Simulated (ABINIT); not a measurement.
BN (P6_3/mmc), treated twice.

```xyz
4
Lattice="2.5040 0.0000 0.0000 -1.2520 2.1685 0.0000 0.0000 0.0000 6.6612" Properties=species:S:1:pos:R:3 pbc="T T T"
B     0.0000    1.4457    1.6653
B     1.2520    0.7228    4.9959
N     0.0000    1.4457    4.9959
N     1.2520    0.7228    1.6653
```

The cell and positions come from the Crystallography Open Database and are kept as given unless a step says otherwise.

The first (ABINIT, G0W0 on PBE, norm-conserving files, 6×6×2 mesh, 122 bands, screening to 149.7 eV, Godby-Needs plasmon pole) moved the gap on the mesh from 4.31 eV to 5.63 eV.

Question: What gap does the second give (ABINIT, G0W0 on PBE, norm-conserving files, 6×6×2 mesh, 434 bands, screening to 359.2 eV, Godby-Needs plasmon pole)?

5.79 eV, that is +0.17 eV from the first. More bands and a higher cutoff deepen the correlation part, unequally for the two edges.

The 6×6×2 mesh is coarse for this cell, which bears on the long-range parts of exchange and screening.

Measured cost of this study's runs, whether or not they are used above (ABINIT, PBE, BN, 4 atoms, cutoff 36 Ha), all on 8 MPI ranks of Arm Neoverse V1, shared host:

| run | k-mesh | bands | screening cutoff | frequencies | wall time |
| --- | --- | --- | --- | --- | --- |
| SCF | 9×9×4 | – | – | – | 8 s |
| states at fixed density | 6×6×2 | 934 | – | – | 33 s |
| screening | 6×6×2 | 122 | 5.5 Ha | plasmon pole | 18 s |
| G0W0 self-energy | 6×6×2 | 122 | 5.5 Ha | plasmon pole | 11 s |
| screening | 6×6×2 | 434 | 13.2 Ha | plasmon pole | 4.1 min |
| G0W0 self-energy | 6×6×2 | 434 | 13.2 Ha | plasmon pole | 5.4 min |

Each time is that of one step. Some steps read the files of earlier runs, which need not all be listed here.

[Paths, hosts, dates, memory and timing lines, banners, echoed tables and standing remarks are left out of the program output.]

[Logs are printed without paths, hosts, clocks, repeated set-up lines and the standing remarks that a program may print on its own settings, such as how far it seeks lower states.]

[Runs of the session that timed out or met a known fault of the program may be left out.]

[Hosts, paths, dates, database ids (printed as entryN), source tags and the programs' standing remarks are cut or masked in the printed files.]

[G0W0 gaps are taken among the corrected bands and points alone; a level outside them can change the order at an edge.]

[Where the unnamed code stands beside ABINIT at settings called matched, ABINIT's density can come from a denser mesh and the files from another edition; pairs whose starting gaps differed by over 0.03 eV were left out, so agreement reads better than it is.]
